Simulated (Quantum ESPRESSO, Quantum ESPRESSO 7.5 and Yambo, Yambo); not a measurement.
# How the form of the self-energy moves the gap of CaS (Oldhamite)

Aim: compare treatments of exchange, screening and correlation for the gap of CaS (Oldhamite).

Calculated with Quantum ESPRESSO 7.5 and Yambo 5.3.0; PBE and many-body steps on it, plane waves.

The database entry behind the starting cell differs from later determinations by our own check (0.1 to 0.3 % short, probably kX units), so it need not match the best structure at ambient conditions.

### 1. Set-up

The structure is cubic, space group Fm-3m (No. 225). The conventional cell has a = 5.686 Å, b = 5.686 Å, c = 5.686 Å, α = 90.00°, β = 90.00°, γ = 90.00°. Nearest to Ca lie 6 S at 2.84 Å. Nearest to S lie 6 Ca at 2.84 Å. Farther neighbours and most contacts between anions are not listed.

The cell and positions come from the Crystallography Open Database and are kept as given unless a step says otherwise.

### 2. Empty states on the mesh, 4×4×4 mesh, 550 bands

This step: Quantum ESPRESSO 7.5; DFT, PBE, plane waves, norm-conserving pseudopotentials.

The sums over transitions need many empty states on a uniform mesh; this step solves for them.

pw.in reads:

```
&control
  calculation = 'nscf'
  prefix = 'x'
  outdir = 'o'
  pseudo_dir = 'pseudo'
/
&system
  ibrav = 0
  nat = 2
  ntyp = 2
  ecutwfc = 56.0
  nbnd = 550
  force_symmorphic = .true.
/
&electrons
  conv_thr = 1e-9
  electron_maxstep = 80
  diago_full_acc = .true.
  diago_thr_init = 5e-6
/
ATOMIC_SPECIES
  Ca 40.078 Ca.upf
  S 32.06 S.upf
CELL_PARAMETERS angstrom
  -0.0000000000 2.8430000000 2.8430000000
  2.8430000000 0.0000000000 2.8430000000
  2.8430000000 2.8430000000 0.0000000000
ATOMIC_POSITIONS crystal
  Ca 0.0000000000 0.0000000000 0.0000000000
  S 0.5000000000 0.5000000000 0.5000000000
K_POINTS automatic
  4 4 4 0 0 0
```

Started as:

```sh
> OMP_NUM_THREADS=1 mpirun -n 4 pw.x -nk 4 -in pw.in > pw.out
```

What it wrote:

```text
Program PWSCF v.7.5 starts

     This program is part of the open-source Quantum ESPRESSO suite
     for quantum simulation of materials; please cite
         "P. Giannozzi et al., J. Phys.:Condens. Matter 21 395502 (2009);
         "P. Giannozzi et al., J. Phys.:Condens. Matter 29 465901 (2017);
         "P. Giannozzi et al., J. Chem. Phys. 152 154105 (2020);
     in publications or presentations arising from this work. More details at

     Atomic positions and unit cell read from directory:
     o/x.save/

     Message from routine setup:
[...]
67.6120  69.7324  70.0831  70.0831  73.8433  73.8433  73.9184  73.9184
     [... 57 further rows ...]
   287.2896 287.9618 287.9618 288.0088 288.0088 288.4684 288.4807 290.6562
   293.6130 293.6130 294.3208 294.4125 294.4125 294.8211

          k = 0.3536 0.0000 0.0000 (  2181 PWs)   bands (ev):

     [... further k-points ...]

     highest occupied, lowest unoccupied level (ev):     6.0894    8.4427

     XML data file, pseudopotentials, collected wavefunctions

=------------------------------------------------------------------------------=
   JOB DONE.
=------------------------------------------------------------------------------=
```

The job ended after 58 s (4 MPI ranks of Intel Xeon Platinum 8259CL at 2.50GHz (Skylake/Cascade Lake), shared host; peak memory 0.81 GiB).

Numbers from this step:

```
gap                                                           : 2.353 eV
k of the valence top                                          : 0, 0, 0
k of the conduction bottom                                    : 0, -0.5, -0.5
least direct gap                                              : 3.162 eV
k points computed                                             : 8
lowest point of the top converged band, above the valence top : 286.2175 eV
```

On this mesh the gap is 2.353 eV.

The density comes from a self-consistent run that is not shown.

### 3. Conversion and set-up

This step: Yambo 5.3.0; conversion and set-up on PBE, plane waves, norm-conserving pseudopotentials.

The states are converted to the many-body program's format and the q mesh is built.

Started as:

```sh
> (cd o/x.save; p2y > p2y.log; mv SAVE ../..); yambo > setup.log
```

What it wrote:

```text
 Yambo, version 5.3.0

 [02] CORE Variables Setup
 =========================

  [02.01] Unit cells
  ==================

  Cell kind             :  FCC
  Atoms in the cell     :  Ca  S
  number of Ca atoms    :  1
  number of S  atoms    :  1

  List of atomic masses
  Mass of Ca    :  40.07800
  Mass of S     :  32.06000

  List of atomic coordinates    : [cc]
  Ca1       :  0.000000  0.000000  0.000000  order 1
  S1       :  5.372491  5.372491  5.372491  order 2

  Alat factors          :  5.372491  5.372491  5.372491 [a.u.]
  Direct lattice volume :  310.1396 [a.u.]
[...]
==========================================

 IBZ Q-points                                      :   8
 BZ  Q-points                                      :   64

 K/Q-points units:
 rlu = crystal or reduced units; cc = cartesian coordinates; iku = interal k-units

 Q [1]          [rlu]:  0.000000  0.000000  0.000000
 Q [2]          [rlu]: -0.43180E-17 -0.43180E-17  0.25000
 Q [3]          [rlu]:  0.86360E-17  0.86360E-17 -0.50000
[...]
Q [7]          [rlu]: -0.11187E-15 -0.50000     -0.50000
 Q [8]          [rlu]:  0.250000 -0.500000 -0.250000

  [03.01] X indexes
  =================

   [03.01.01] Sigma indexes
   ========================

 [06] Game Over & Game summary
```

### 4. G0W0, Godby-Needs plasmon pole

Now the one-shot GW correction: screening in the RPA, then the self-energy of the levels asked for.

This step: G0W0 on PBE, plane waves, norm-conserving pseudopotentials.

gw2.in reads:

```
HF_and_locXC
gw0
dyson
ppa
em1d
rim_cut
RandQpts= 1000000
RandGvec= 1 RL
EXXRLvcs= 56 Ry
VXCRLvcs= 224 Ry
Chimod= "HARTREE"
% BndsRnXp
 1 | 229 |
%
NGsBlkXp= 17 Ry
% LongDrXp
 1 | 1 | 1 |
%
% GbndRnge
 1 | 229 |
%
DysSolver= "n"
ExtendOut
PPAPntXp= 27.21138 eV
% QPkrange
 1 | 1 | 7 | 10 |
 7 | 7 | 7 | 10 |
%
```

Started as:

```sh
> OMP_NUM_THREADS=1 mpirun -n 4 yambo -F gw2.in -J gw2 -C gw2 > gw2.log
```

What it wrote:

```text
 Yambo, version 5.3.0

 [02] CORE Variables Setup
 =========================

  [... cell, symmetries and grids as in the set-up ...]

  [02.05] Energies & Occupations
  ==============================

  [X] === General ===
  [X] Electronic Temperature                        :  0.000000  0.000000 [eV K]
  [X] Bosonic    Temperature                        :  0.000000  0.000000 [eV K]
  [X] Finite Temperature mode                       : no
  [X] El. density                                   :  0.34814E+24 [cm-3]
  [X] Fermi Level                                   :  6.089354 [eV]

  [X] === Gaps and Widths ===
  [X] Conduction Band Min                           :  2.353334 [eV]
  [X] Valence Band Max                              :  0.000000 [eV]
  [X] Filled Bands                                  :   8
  [X] Empty Bands                                   :     9   550
  [X] Direct Gap                                    :  3.162367 [eV]
  [X] Direct Gap localized at k                     :   7
  [X] Indirect Gap                                  :  2.353334 [eV]
  [X] Indirect Gap between kpts                     :   1   7
  [X] Last valence band width                       :  1.553289 [eV]
  [X] 1st conduction band width                     :  2.871780 [eV]

 [03] Transferred momenta grid and indexing
 ==========================================

 IBZ Q-points                                      :   8
 BZ  Q-points                                      :   64

 K/Q-points units:
 rlu = crystal or reduced units; cc = cartesian coordinates; iku = interal k-units

 Q [1]          [rlu]:  0.000000  0.000000  0.000000
 Q [2]          [rlu]: -0.43180E-17 -0.43180E-17  0.25000
 Q [3]          [rlu]:  0.86360E-17  0.86360E-17 -0.50000
 Q [4]          [rlu]:  0.55933E-16  0.25000      0.25000
 Q [5]          [rlu]:  0.31078E-16  0.25000      0.50000
 Q [6]          [rlu]:  0.36392E-16  0.25000     -0.25000
 Q [7]          [rlu]: -0.11187E-15 -0.50000     -0.50000
 Q [8]          [rlu]:  0.250000 -0.500000 -0.250000

 [04] Coloumb potential Random Integration (RIM)
 ===============================================

  [04.01] RIM initialization
  ==========================

  * Diagonal components only detected *

  8 x (sBL volume)        :  0.099975 [a.u.]
  sBZ random points       :  1000000
  Points outside the sBZ  :   7987327
  RL volume               :  0.799802 [a.u.]
  Integrated volume       :  0.801071 [a.u.]

  [04.02] RIM integrals
  =====================

  Gamma point sphere radius             :  0.084188 [a.u.]
  Points outside the sphere             :   799513
  [Int_sBZ(q=0) 1/q^2]*(Vol_sBZ)^(-1/3) =:  7.764325
                                 should be <:  7.795600

  Summary of Coulomb integrals for non-metallic bands |Q|[au] RIM/Bare

  Q [1] 0.100000E-4 0.995988 * Q [2] 0.253206 1.066027
  Q [4] 0.292378 1.065367 * Q [6] 0.413484 1.027704
  Q [5] 0.484853 1.020621 * Q [3] 0.506413 1.018189
  Q [7] 0.584755 1.014680 * Q [8] 0.653776 1.011664

 [WARNING] [Xp] User bands 1-229 break level degeneracy

 [05] Dipoles
 ============

  [05.01] Setup: observables and procedures
  =========================================

 [06] Dynamic Dielectric Matrix (PPA)
 ====================================

 [WR./gw2//ndb.pp]---------------------------------------------------------------
  Brillouin Zone Q/K grids (IBZ/BZ)                :    8   64    8   64
  RL vectors                                       :  2733 [WF]
  Coulomb cutoff potential                         : none
  Electronic Temperature                           :  0.000000 [K]
  Bosonic    Temperature                           :  0.000000 [K]
  PPA    diel. fun.  energies                      : Perdew, Burke & Ernzerhof(X)+Perdew, Burke & Ernzerhof(C)
  wavefunctions                                    : Perdew, Burke & Ernzerhof(X)+Perdew, Burke & Ernzerhof(C)
  Global Gauge                                     : length
  X matrix size                                    :   387
  X band range                                     :    1  229
  X e/h energy range                               : -1.000000 -1.000000 [eV]
  X Time ordering                                  : R
  X Hxc Kernel                                     : HARTREE
  X Drude frequency                                :  0.000000  0.000000
  X poles                                          :  100.0000 [o/o]
  RL vectors in the sum                            :  2733
  [r,Vnl] included                                 : yes
  Field direction                                  :  0.577350E-5  0.577350E-5  0.577350E-5
  BZ energy Double Grid                            : no
  BZ energy DbGd points                            : 0
  BZ Q point size factor                           : -1.000000
  X Optical Averaged directions                    : none

 [07] Local Exchange-Correlation + Non-Local Fock
 ================================================

 [VXC] Plane waves :  17477
 [EXS] Plane waves :  2229

 QP @ state[ 1 ] K range:  1  1
 QP @ state[ 1 ] b range:   7  10
 QP @ state[ 2 ] K range:   7   7
 QP @ state[ 2 ] b range:   7  10

 [xc] Functional : Perdew, Burke & Ernzerhof(X)+Perdew, Burke & Ernzerhof(C)
 [xc] LIBXC used to calculate xc functional
  PP Number of Atomic Species                      :  2
  NLCC RL compoments                               :  17477
  PP Number of Atomic Species                      :  2
  NLCC RL compoments                               :  17477

 [xc] E_xc :  -7.463491 [Ha]
      E_xc :  -14.92698 [Ry]

  Local XC kind (lXC) : Perdew, Burke & Ernzerhof(X)+Perdew, Burke & Ernzerhof(C)
  Non-Local XC kind (nlXC) : Hartree-Fock

  Corrections @ K [1] :  [eV]
 <7|nlXC|7> = -16.10279 -0.15358E-17 <7|lXC|7> = -13.12456 -0.18882E-15
 <8|nlXC|8> = -16.10282 -0.13740E-16 <8|lXC|8> = -13.12456  0.000000
 <9|nlXC|9> = -6.219997  0.15698E-17 <9|lXC|9> = -12.19886 -0.47204E-16
 <10|nlXC|10> = -6.219907  0.75760E-18 <10|lXC|10> = -12.19886  0.000000

  Corrections @ K [7] :  [eV]
 <7|nlXC|7> = -15.99165  0.25783E-16 <7|lXC|7> = -12.64876  0.000000
 <8|nlXC|8> = -15.99153  0.24339E-16 <8|lXC|8> = -12.64876  0.000000
 <9|nlXC|9> = -5.458618  0.32078E-18 <9|lXC|9> = -10.19978  0.000000
 <10|nlXC|10> = -8.160663  0.57705E-18 <10|lXC|10> = -15.05940  0.000000

 [08] Dyson equation: Newton solver
 ==================================

  [08.01] G0W0 (W PPA)
  ====================

  [  GW  ] Bands range     :    1  229
  [GW/PPA] G damping       :  0.100000 [eV]

  QP @ state[ 1 ] K range:  1  1
  QP @ state[ 1 ] b range:   7  10
  QP @ state[ 2 ] K range:   7   7
  QP @ state[ 2 ] b range:   7  10

   Sc/G bands                                       :    1  229
   Sc/G damping                                     :  0.100000 ev
   Sc bands terminator                              : no
   Sx RL components                                 :  2229

   QP @ state[ 1 ] K range                          :  1  1
   QP @ state[ 1 ] b range                          :   7  10
   QP @ state[ 2 ] K range                          :   7   7
   QP @ state[ 2 ] b range                          :   7  10
   GF energies kind                                 : Perdew, Burke & Ernzerhof(X)+Perdew, Burke & Ernzerhof(C)
   GF WF`s kind                                     : Perdew, Burke & Ernzerhof(X)+Perdew, Burke & Ernzerhof(C)
   Xs energies kind                                 : Perdew, Burke & Ernzerhof(X)+Perdew, Burke & Ernzerhof(C)
   Xs WF`s kind                                     : Perdew, Burke & Ernzerhof(X)+Perdew, Burke & Ernzerhof(C)

 [11] Game Over & Game summary
```

This step gave:

```yaml
g0w0_gap_on_the_points_computed: 4.296 eV
starting_gap_on_the_mesh: 2.353 eV
k_of_the_valence_top: 0, 0, 0
k_of_the_conduction_bottom: 0, -0.5, -0.5
least_direct_g0w0_gap_on_the_computed_points: 5.188 eV
z_at_the_valence_top: 0.7889
z_at_the_conduction_bottom: 0.8242
```

The gap on the mesh goes from 2.35 eV to 4.30 eV, a correction of +1.94 eV.

[end of part 1 of 2]

[Paths, hosts, dates, memory and timing lines, banners, echoed tables and standing remarks are left out of the program output.]

[Logs are printed without paths, hosts, clocks, repeated set-up lines and the standing remarks that a program may print on its own settings, such as how far it seeks lower states.]

[Runs of the session that timed out or met a known fault of the program may be left out.]

[Hosts, paths, dates, database ids (printed as entryN), source tags and the programs' standing remarks are cut or masked in the printed files.]
